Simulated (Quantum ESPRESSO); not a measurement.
# CaF2 (Fm-3m): thermal conductivity from displaced supercells, part 5 of 6

Wanted: κ(T) of CaF2 with its sensitivity to mesh, solver and scattering.

Measurements to reproduce:
- thermal conductivity 9.76 W/m/K near room temperature (given in “Predicting the lattice thermal conductivity of solids by solving the Boltzmann transport equation: AFLOW - AAPL an automated, accurate and efficient framework”, 2017, arXiv:1611.05481)

Quantum ESPRESSO 7.5; DFT LDA, scalar-relativistic, plane waves, GBRV ultrasoft pseudopotentials.

So far. Step 4 (Ground state at this cell): On a basis chosen for the relaxed cell the pressure is -0.009 GPa, small enough for phonons. Step 5 (Born charges and dielectric tensor): The Born charges sum to zero within 0.0011 e; the rest is removed before use. Acoustic frequencies in this log differ from zero by the error of the sum rule, which ph.x does not impose.

**6. A displaced supercell, displacement 0.02 Å, order of constants 2**

One atom (for the harmonic constants) or a pair of atoms (for the cubic ones) is moved by a few hundredths of an ångström; the forces on all atoms give a column of force constants. The threshold is tight because the forces are small.

System of this step: CaF2. The cell holds 81 atoms: 27 Ca and 54 F. Its edges and angles: a = 11.298 Å, b = 11.298 Å, c = 11.298 Å, α = 60.0°, β = 60.0°, γ = 60.0°. It derives from CaF2, repeated 3×3×3.

disp-00001.in

```
&CONTROL
  calculation = 'scf'
  prefix      = 'x'
  outdir      = './tmp'
  pseudo_dir  = './pseudo'
  tprnfor     = .true.
  disk_io     = 'none'
/
&SYSTEM
  ibrav       = 0
  nat         = 81
  ntyp        = 2
  ecutwfc     = 45.0
  ecutrho     = 270.0
  occupations = 'fixed'
  nbnd        = 326
/
&ELECTRONS
  conv_thr         = 1.0d-11
  mixing_beta      = 0.7
  electron_maxstep = 100
/
ATOMIC_SPECIES
 Ca     40.0780  Ca.upf
 F      18.9984  F.upf
CELL_PARAMETERS angstrom
     0.000000000    7.989091044    7.989091044
     7.989091044    0.000000000    7.989091044
     7.989091044    7.989091044    0.000000000
ATOMIC_POSITIONS crystal
 Ca     0.001770181   0.000000000   0.000000000
 Ca     0.333333333   0.000000000   0.000000000
 Ca     0.666666667   0.000000000   0.000000000
 Ca     0.000000000   0.333333333   0.000000000
 Ca     0.333333333   0.333333333   0.000000000
 Ca     0.666666667   0.333333333   0.000000000
 Ca     0.000000000   0.666666667   0.000000000
 Ca     0.333333333   0.666666667   0.000000000
 Ca     0.666666667   0.666666667   0.000000000
 Ca     0.000000000   0.000000000   0.333333333
 Ca     0.333333333   0.000000000   0.333333333
 Ca     0.666666667   0.000000000   0.333333333
 Ca     0.000000000   0.333333333   0.333333333
 Ca     0.333333333   0.333333333   0.333333333
 Ca     0.666666667   0.333333333   0.333333333
 Ca     0.000000000   0.666666667   0.333333333
 Ca     0.333333333   0.666666667   0.333333333
 Ca     0.666666667   0.666666667   0.333333333
 Ca     0.000000000   0.000000000   0.666666667
 Ca     0.333333333   0.000000000   0.666666667
 Ca     0.666666667   0.000000000   0.666666667
 Ca     0.000000000   0.333333333   0.666666667
 Ca     0.333333333   0.333333333   0.666666667
 Ca     0.666666667   0.333333333   0.666666667
 Ca     0.000000000   0.666666667   0.666666667
 Ca     0.333333333   0.666666667   0.666666667
 Ca     0.666666667   0.666666667   0.666666667
 F      0.083333333   0.083333333   0.083333333
 F      0.416666667   0.083333333   0.083333333
 F      0.750000000   0.083333333   0.083333333
 F      0.083333333   0.416666667   0.083333333
 F      0.416666667   0.416666667   0.083333333
 F      0.750000000   0.416666667   0.083333333
 F      0.083333333   0.750000000   0.083333333
 F      0.416666667   0.750000000   0.083333333
 F      0.750000000   0.750000000   0.083333333
 F      0.083333333   0.083333333   0.416666667
 F      0.416666667   0.083333333   0.416666667
 F      0.750000000   0.083333333   0.416666667
 F      0.083333333   0.416666667   0.416666667
 F      0.416666667   0.416666667   0.416666667
 F      0.750000000   0.416666667   0.416666667
 F      0.083333333   0.750000000   0.416666667
 F      0.416666667   0.750000000   0.416666667
 F      0.750000000   0.750000000   0.416666667
 F      0.083333333   0.083333333   0.750000000
 F      0.416666667   0.083333333   0.750000000
 F      0.750000000   0.083333333   0.750000000
 F      0.083333333   0.416666667   0.750000000
 F      0.416666667   0.416666667   0.750000000
 F      0.750000000   0.416666667   0.750000000
 F      0.083333333   0.750000000   0.750000000
 F      0.416666667   0.750000000   0.750000000
 F      0.750000000   0.750000000   0.750000000
 F      0.250000000   0.250000000   0.250000000
 F      0.583333333   0.250000000   0.250000000
 F      0.916666667   0.250000000   0.250000000
 F      0.250000000   0.583333333   0.250000000
 F      0.583333333   0.583333333   0.250000000
 F      0.916666667   0.583333333   0.250000000
 F      0.250000000   0.916666667   0.250000000
 F      0.583333333   0.916666667   0.250000000
 F      0.916666667   0.916666667   0.250000000
 F      0.250000000   0.250000000   0.583333333
 F      0.583333333   0.250000000   0.583333333
 F      0.916666667   0.250000000   0.583333333
 F      0.250000000   0.583333333   0.583333333
 F      0.583333333   0.583333333   0.583333333
 F      0.916666667   0.583333333   0.583333333
 F      0.250000000   0.916666667   0.583333333
 F      0.583333333   0.916666667   0.583333333
 F      0.916666667   0.916666667   0.583333333
 F      0.250000000   0.250000000   0.916666667
 F      0.583333333   0.250000000   0.916666667
 F      0.916666667   0.250000000   0.916666667
 F      0.250000000   0.583333333   0.916666667
 F      0.583333333   0.583333333   0.916666667
 F      0.916666667   0.583333333   0.916666667
 F      0.250000000   0.916666667   0.916666667
 F      0.583333333   0.916666667   0.916666667
 F      0.916666667   0.916666667   0.916666667
K_POINTS automatic
 2 2 2 0 0 0
```

Started as:

```
> OMP_NUM_THREADS=1 mpirun -n 4 pw.x -nk 4 -in disp-00001.in > disp-00001.out
```

The log of the run:

```text
[banner, memory and clock lines left out]
Program PWSCF v.7.5

     Message from routine setup:
     using ibrav=0 with symmetry is DISCOURAGED, use correct ibrav instead

     G-vector sticks info

     bravais-lattice index     =            0
     lattice parameter (alat)  =      21.3507  a.u.
     unit-cell volume          =    6882.0640 (a.u.)^3
     number of atoms/cell      =           81
     number of atomic types    =            2
     number of electrons       =       648.00
     number of Kohn-Sham states=          326
     kinetic-energy cutoff     =      45.0000  Ry
     charge density cutoff     =     270.0000  Ry
     scf convergence threshold =      1.0E-11
     mixing beta               =       0.7000
     number of iterations used =            8  plain     mixing
     Exchange-correlation=  SLA  PZ   NOGX NOGC
                           (   1   1   0   0   0   0   0)

     celldm(1)=  21.350657  celldm(2)=   0.000000  celldm(3)=   0.000000
     celldm(4)=   0.000000  celldm(5)=   0.000000  celldm(6)=   0.000000

     crystal axes: (cart. coord. in units of alat)
               a(1) = (   0.000000   0.707107   0.707107 )
               a(2) = (   0.707107   0.000000   0.707107 )
               a(3) = (   0.707107   0.707107   0.000000 )

     reciprocal axes: (cart. coord. in units 2 pi/alat)
               b(1) = ( -0.707107  0.707107  0.707107 )
               b(2) = (  0.707107 -0.707107  0.707107 )
               b(3) = (  0.707107  0.707107 -0.707107 )

     PseudoPot. # 1 for Ca read from file:
     ./pseudo/Ca.upf
     Pseudo is Ultrasoft + core correction, Zval = 10.0
     Using radial grid of  845 points,  6 beta functions with:
                l(1) =   0
                l(2) =   0
                l(3) =   1
                l(4) =   1
                l(5) =   2
                l(6) =   2
     Q(r) pseudized with  8 coefficients,  rinner =    1.500   1.500   1.500
                                                       1.500   1.500

     PseudoPot. # 2 for F  read from file:
     ./pseudo/F.upf
     Pseudo is Ultrasoft, Zval =  7.0
     Using radial grid of  799 points,  4 beta functions with:
                l(1) =   0
                l(2) =   0
                l(3) =   1
                l(4) =   1
     Q(r) pseudized with  8 coefficients,  rinner =    0.950   0.950   0.950

     atomic species   valence    mass     pseudopotential
     Ca               10.00    40.07800     Ca( 1.00)
     F                 7.00    18.99840     F ( 1.00)

      4 Sym. Ops. (no inversion) found

   Cartesian axes

     site n.     atom                  positions (alat units)
         1        Ca     tau(   1) = (   0.0000000   0.0012517   0.0012517  )
         2        Ca     tau(   2) = (   0.0000000   0.2357023   0.2357023  )
         3        Ca     tau(   3) = (   0.0000000   0.4714045   0.4714045  )
         4        Ca     tau(   4) = (   0.2357023   0.0000000   0.2357023  )
         5        Ca     tau(   5) = (   0.2357023   0.2357023   0.4714045  )
         6        Ca     tau(   6) = (   0.2357023   0.4714045   0.7071068  )
         7        Ca     tau(   7) = (   0.4714045   0.0000000   0.4714045  )
         8        Ca     tau(   8) = (   0.4714045   0.2357023   0.7071068  )
         9        Ca     tau(   9) = (   0.4714045   0.4714045   0.9428090  )
        10        Ca     tau(  10) = (   0.2357023   0.2357023   0.0000000  )
        11        Ca     tau(  11) = (   0.2357023   0.4714045   0.2357023  )
        12        Ca     tau(  12) = (   0.2357023   0.7071068   0.4714045  )
        13        Ca     tau(  13) = (   0.4714045   0.2357023   0.2357023  )
        14        Ca     tau(  14) = (   0.4714045   0.4714045   0.4714045  )
        15        Ca     tau(  15) = (   0.4714045   0.7071068   0.7071068  )
        16        Ca     tau(  16) = (   0.7071068   0.2357023   0.4714045  )
[...]
20        Ca     tau(  20) = (   0.4714045   0.7071068   0.2357023  )
        21        Ca     tau(  21) = (   0.4714045   0.9428090   0.4714045  )
        22        Ca     tau(  22) = (   0.7071068   0.4714045   0.2357023  )
        23        Ca     tau(  23) = (   0.7071068   0.7071068   0.4714045  )
        24        Ca     tau(  24) = (   0.7071068   0.9428090   0.7071068  )
        25        Ca     tau(  25) = (   0.9428090   0.4714045   0.4714045  )
        26        Ca     tau(  26) = (   0.9428090   0.7071068   0.7071068  )
        27        Ca     tau(  27) = (   0.9428090   0.9428090   0.9428090  )
        28        F      tau(  28) = (   0.1178511   0.1178511   0.1178511  )
        29        F      tau(  29) = (   0.1178511   0.3535534   0.3535534  )
        30        F      tau(  30) = (   0.1178511   0.5892557   0.5892557  )
        31        F      tau(  31) = (   0.3535534   0.1178511   0.3535534  )
        32        F      tau(  32) = (   0.3535534   0.3535534   0.5892557  )
        33        F      tau(  33) = (   0.3535534   0.5892557   0.8249579  )
        34        F      tau(  34) = (   0.5892557   0.1178511   0.5892557  )
        35        F      tau(  35) = (   0.5892557   0.3535534   0.8249579  )
        36        F      tau(  36) = (   0.5892557   0.5892557   1.0606602  )
        37        F      tau(  37) = (   0.3535534   0.3535534   0.1178511  )
        38        F      tau(  38) = (   0.3535534   0.5892557   0.3535534  )
        39        F      tau(  39) = (   0.3535534   0.8249579   0.5892557  )
        40        F      tau(  40) = (   0.5892557   0.3535534   0.3535534  )
        41        F      tau(  41) = (   0.5892557   0.5892557   0.5892557  )
        42        F      tau(  42) = (   0.5892557   0.8249579   0.8249579  )
        43        F      tau(  43) = (   0.8249579   0.3535534   0.5892557  )
[...]
74        F      tau(  74) = (   0.8249579   1.0606602   0.5892557  )
        75        F      tau(  75) = (   0.8249579   1.2963624   0.8249579  )
        76        F      tau(  76) = (   1.0606602   0.8249579   0.5892557  )
        77        F      tau(  77) = (   1.0606602   1.0606602   0.8249579  )
        78        F      tau(  78) = (   1.0606602   1.2963624   1.0606602  )
        79        F      tau(  79) = (   1.2963624   0.8249579   0.8249579  )
        80        F      tau(  80) = (   1.2963624   1.0606602   1.0606602  )
        81        F      tau(  81) = (   1.2963624   1.2963624   1.2963624  )

     number of k points=     5
                       cart. coord. in units 2pi/alat
        k(    1) = (   0.0000000   0.0000000   0.0000000), wk =   0.2500000
        k(    2) = (  -0.3535534  -0.3535534   0.3535534), wk =   0.5000000
[...]
Davidson diagonalization with overlap
     ethr =  1.25E-03,  avg # of iterations =  2.0

     total energy              =   -4660.00720893 Ry
     estimated scf accuracy    <       0.04181020 Ry

     iteration #  4     ecut=    45.00 Ry     beta= 0.70
     Davidson diagonalization with overlap
     ethr =  6.45E-06,  avg # of iterations =  5.0

     total energy              =   -4660.04367947 Ry
     estimated scf accuracy    <       0.07243086 Ry

     iteration #  5     ecut=    45.00 Ry     beta= 0.70
     Davidson diagonalization with overlap
     ethr =  6.45E-06,  avg # of iterations =  2.0

     total energy              =   -4660.04607408 Ry
     estimated scf accuracy    <       0.00996094 Ry

     iteration #  6     ecut=    45.00 Ry     beta= 0.70
     Davidson diagonalization with overlap
     ethr =  1.54E-06,  avg # of iterations =  2.0

     total energy              =   -4660.04775073 Ry
     estimated scf accuracy    <       0.00035960 Ry

     iteration #  7     ecut=    45.00 Ry     beta= 0.70
     Davidson diagonalization with overlap
     ethr =  5.55E-08,  avg # of iterations =  4.0

     total energy              =   -4660.04790742 Ry
     estimated scf accuracy    <       0.00000381 Ry

     iteration #  8     ecut=    45.00 Ry     beta= 0.70
     Davidson diagonalization with overlap
     ethr =  5.87E-10,  avg # of iterations =  4.6

     total energy              =   -4660.04790866 Ry
     estimated scf accuracy    <       0.00002797 Ry

     iteration #  9     ecut=    45.00 Ry     beta= 0.70
     Davidson diagonalization with overlap
     ethr =  5.87E-10,  avg # of iterations =  3.0

     total energy              =   -4660.04790937 Ry
     estimated scf accuracy    <       0.00000429 Ry

     iteration # 10     ecut=    45.00 Ry     beta= 0.70
     Davidson diagonalization with overlap
     ethr =  5.87E-10,  avg # of iterations =  2.0

     total energy              =   -4660.04790946 Ry
     estimated scf accuracy    <       0.00000063 Ry

     iteration # 11     ecut=    45.00 Ry     beta= 0.70
     Davidson diagonalization with overlap
     ethr =  9.66E-11,  avg # of iterations =  3.0

     total energy              =   -4660.04790965 Ry
     estimated scf accuracy    <          5.1E-09 Ry

     iteration # 12     ecut=    45.00 Ry     beta= 0.70
     Davidson diagonalization with overlap
     ethr =  7.88E-13,  avg # of iterations =  4.6

     total energy              =   -4660.04790965 Ry
     estimated scf accuracy    <          8.0E-09 Ry

     iteration # 13     ecut=    45.00 Ry     beta= 0.70
     Davidson diagonalization with overlap
     ethr =  7.88E-13,  avg # of iterations =  2.0

     total energy              =   -4660.04790966 Ry
     estimated scf accuracy    <          4.7E-10 Ry

     iteration # 14     ecut=    45.00 Ry     beta= 0.70
     Davidson diagonalization with overlap
     ethr =  1.00E-13,  avg # of iterations =  3.0

     End of self-consistent calculation

          k = 0.0000 0.0000 0.0000 ( 35053 PWs)   bands (ev):

   -31.4648 -31.4293 -31.4274 -31.4237 -31.4236 -31.4227 -31.4222 -31.4194
   -31.4189 -31.4119 -31.4112 -31.4083 -31.4078 -31.4074 -31.4064 -31.3989
   -31.3983 -31.3980 -31.3955 -31.3952 -31.3942 -31.3939 -31.3922 -31.3918
   -31.3894 -31.3891 -31.3840 -16.3944 -16.3871 -16.3867 -16.3859 -16.3847
   -16.3799 -16.2378 -16.2309 -16.2264 -16.2263 -16.2263 -16.2262 -16.2231
   -16.2168 -16.1105 -16.1086 -16.1003 -16.1000 -16.0995 -16.0984 -16.0984
   -16.0974 -16.0968 -16.0964 -16.0895 -16.0883 -16.0356 -15.9785 -15.9773
   -15.9707 -15.9700 -15.9698 -15.9687 -15.9687 -15.9676 -15.9673 -15.9668
   -15.9580 -15.9556 -15.4700 -15.4622 -15.4585 -15.4584 -15.4584 -15.4583
   -15.4543 -15.4492 -15.3997 -15.3947 -15.3935 -15.3929 -15.3924 -15.3843
   -15.0971 -12.7679 -12.7677 -12.7674 -12.7668 -12.7657 -12.7647 -12.7646
   -12.7645 -12.7636 -12.7634 -12.7627 -12.7623 -12.7550 -12.7545 -12.7531
   -12.7529 -12.7522 -12.7522 -12.7516 -12.7515 -12.7509 -12.7503 -12.7498
   -12.7484 -12.6972 -12.6967 -12.6966 -12.6961 -12.6941 -12.6941 -12.6931
   -12.6930 -12.6930 -12.6928 -12.6921 -12.6920 -12.6898 -12.6893 -12.6891
   -12.6888 -12.6459 -12.6457 -12.6455 -12.3876 -12.3875 -12.3866 -12.3848
[...]
3.5288   3.5312   3.5316   3.5361  11.0604  12.1239

          k =-0.3536-0.3536 0.3536 ( 35102 PWs)   bands (ev):

[...]
3.4728   3.4747   3.4770   3.4777  11.7640  11.7641

          k =-0.7071 0.0000 0.0000 ( 35060 PWs)   bands (ev):

[...]
3.6312   3.6366   3.6368   3.7053  11.7757  12.0241

          k =-0.3536-0.3536-0.3536 ( 35102 PWs)   bands (ev):

[...]
3.4728   3.4737   3.4741   3.4777  11.7608  11.7673

          k = 0.0000-0.7071 0.0000 ( 35060 PWs)   bands (ev):

[...]
2.8692   2.8949   2.8994   2.9011   2.9021   2.9032   2.9040   2.9051
     2.9062   2.9075   2.9086   2.9104   2.9120   2.9136   2.9142   2.9160
     2.9176   2.9327   2.9331   2.9368   2.9371   2.9391   2.9393   2.9433
     2.9435   3.0081   3.0102   3.0132   3.0145   3.0155   3.0173   3.0204
     3.0226   3.0975   3.0987   3.1013   3.1021   3.1039   3.1051   3.1073
     3.1087   3.2846   3.2847   3.3458   3.3493   3.3495   3.3533   3.4243
     3.4283   3.4309   3.4332   3.4336   3.4357   3.4386   3.4391   3.4450
     3.4465   3.4524   3.4550   3.4637   3.4660   3.4708   3.4735   3.6311
     3.6337   3.6341   3.6369   3.7051  11.7757  12.0301

     highest occupied, lowest unoccupied level (ev):     3.7053   11.0604

!    total energy              =   -4660.04790966 Ry
     estimated scf accuracy    <          2.9E-13 Ry

     The total energy is the sum of the following terms:
     one-electron contribution =   -1716.83659091 Ry
     hartree contribution      =    1199.40026679 Ry
     xc contribution           =    -818.48203167 Ry
     ewald contribution        =   -3324.12955386 Ry

     convergence has been achieved in  14 iterations

     Forces acting on atoms (cartesian axes, Ry/au):

     atom    1 type  1   force =    -0.00000000   -0.00518503   -0.00518503
     atom    2 type  1   force =    -0.00000000    0.00093215    0.00093215
     atom    3 type  1   force =     0.00000000    0.00091735    0.00091735
     atom    4 type  1   force =     0.00055932   -0.00043888    0.00036545
     atom    5 type  1   force =     0.00000139    0.00015438    0.00015520
     atom    6 type  1   force =    -0.00055710    0.00036714   -0.00043122
     atom    7 type  1   force =     0.00055710   -0.00043122    0.00036714
     atom    8 type  1   force =    -0.00055932    0.00036545   -0.00043888
     atom    9 type  1   force =    -0.00000139    0.00015520    0.00015438
     atom   10 type  1   force =     0.00055932    0.00036545   -0.00043888
     atom   11 type  1   force =     0.00000139    0.00015520    0.00015438
     atom   12 type  1   force =    -0.00055710   -0.00043122    0.00036714
     atom   13 type  1   force =     0.00012725    0.00002845    0.00002845
     atom   14 type  1   force =    -0.00012600    0.00002784    0.00002784
     atom   15 type  1   force =    -0.00000042   -0.00005717   -0.00005717
     atom   16 type  1   force =    -0.00000000   -0.00019499   -0.00018865
[...]
atom   74 type  2   force =     0.00009019   -0.00026994   -0.00001738
     atom   75 type  2   force =    -0.00000216    0.00044431    0.00043695
     atom   76 type  2   force =    -0.00000106    0.00007425    0.00007402
     atom   77 type  2   force =     0.00011788   -0.00009200    0.00001956
     atom   78 type  2   force =    -0.00011728    0.00001949   -0.00009212
     atom   79 type  2   force =    -0.00032715    0.00076695    0.00076695
     atom   80 type  2   force =     0.00000100   -0.00020965   -0.00020965
     atom   81 type  2   force =     0.00022819    0.00066858    0.00066858

     Total force =     0.008385     Total SCF correction =     0.000001
     Message from routine punch:
     Nothing written, as per user request (disk_io='none')
```

It took 37 min on 4 MPI ranks of Arm Neoverse V2, shared host.

Numbers from this step:

| Property | Result |
| --- | --- |
| gap on the k-mesh | 7.355 eV |

(Continued in part 6 of 6.)

[Logs are printed without paths, hosts, clocks, repeated set-up lines and the standing remarks that a program may print on its own settings, such as how far it seeks lower states.]

[Hosts, paths, dates, database ids (printed as entryN), source tags and the programs' standing remarks are cut or masked in the printed files.]

[A step with changed settings may run another functional than the one named; its input shows which.]

[Of the runs on displaced cells, only some may be shown.]
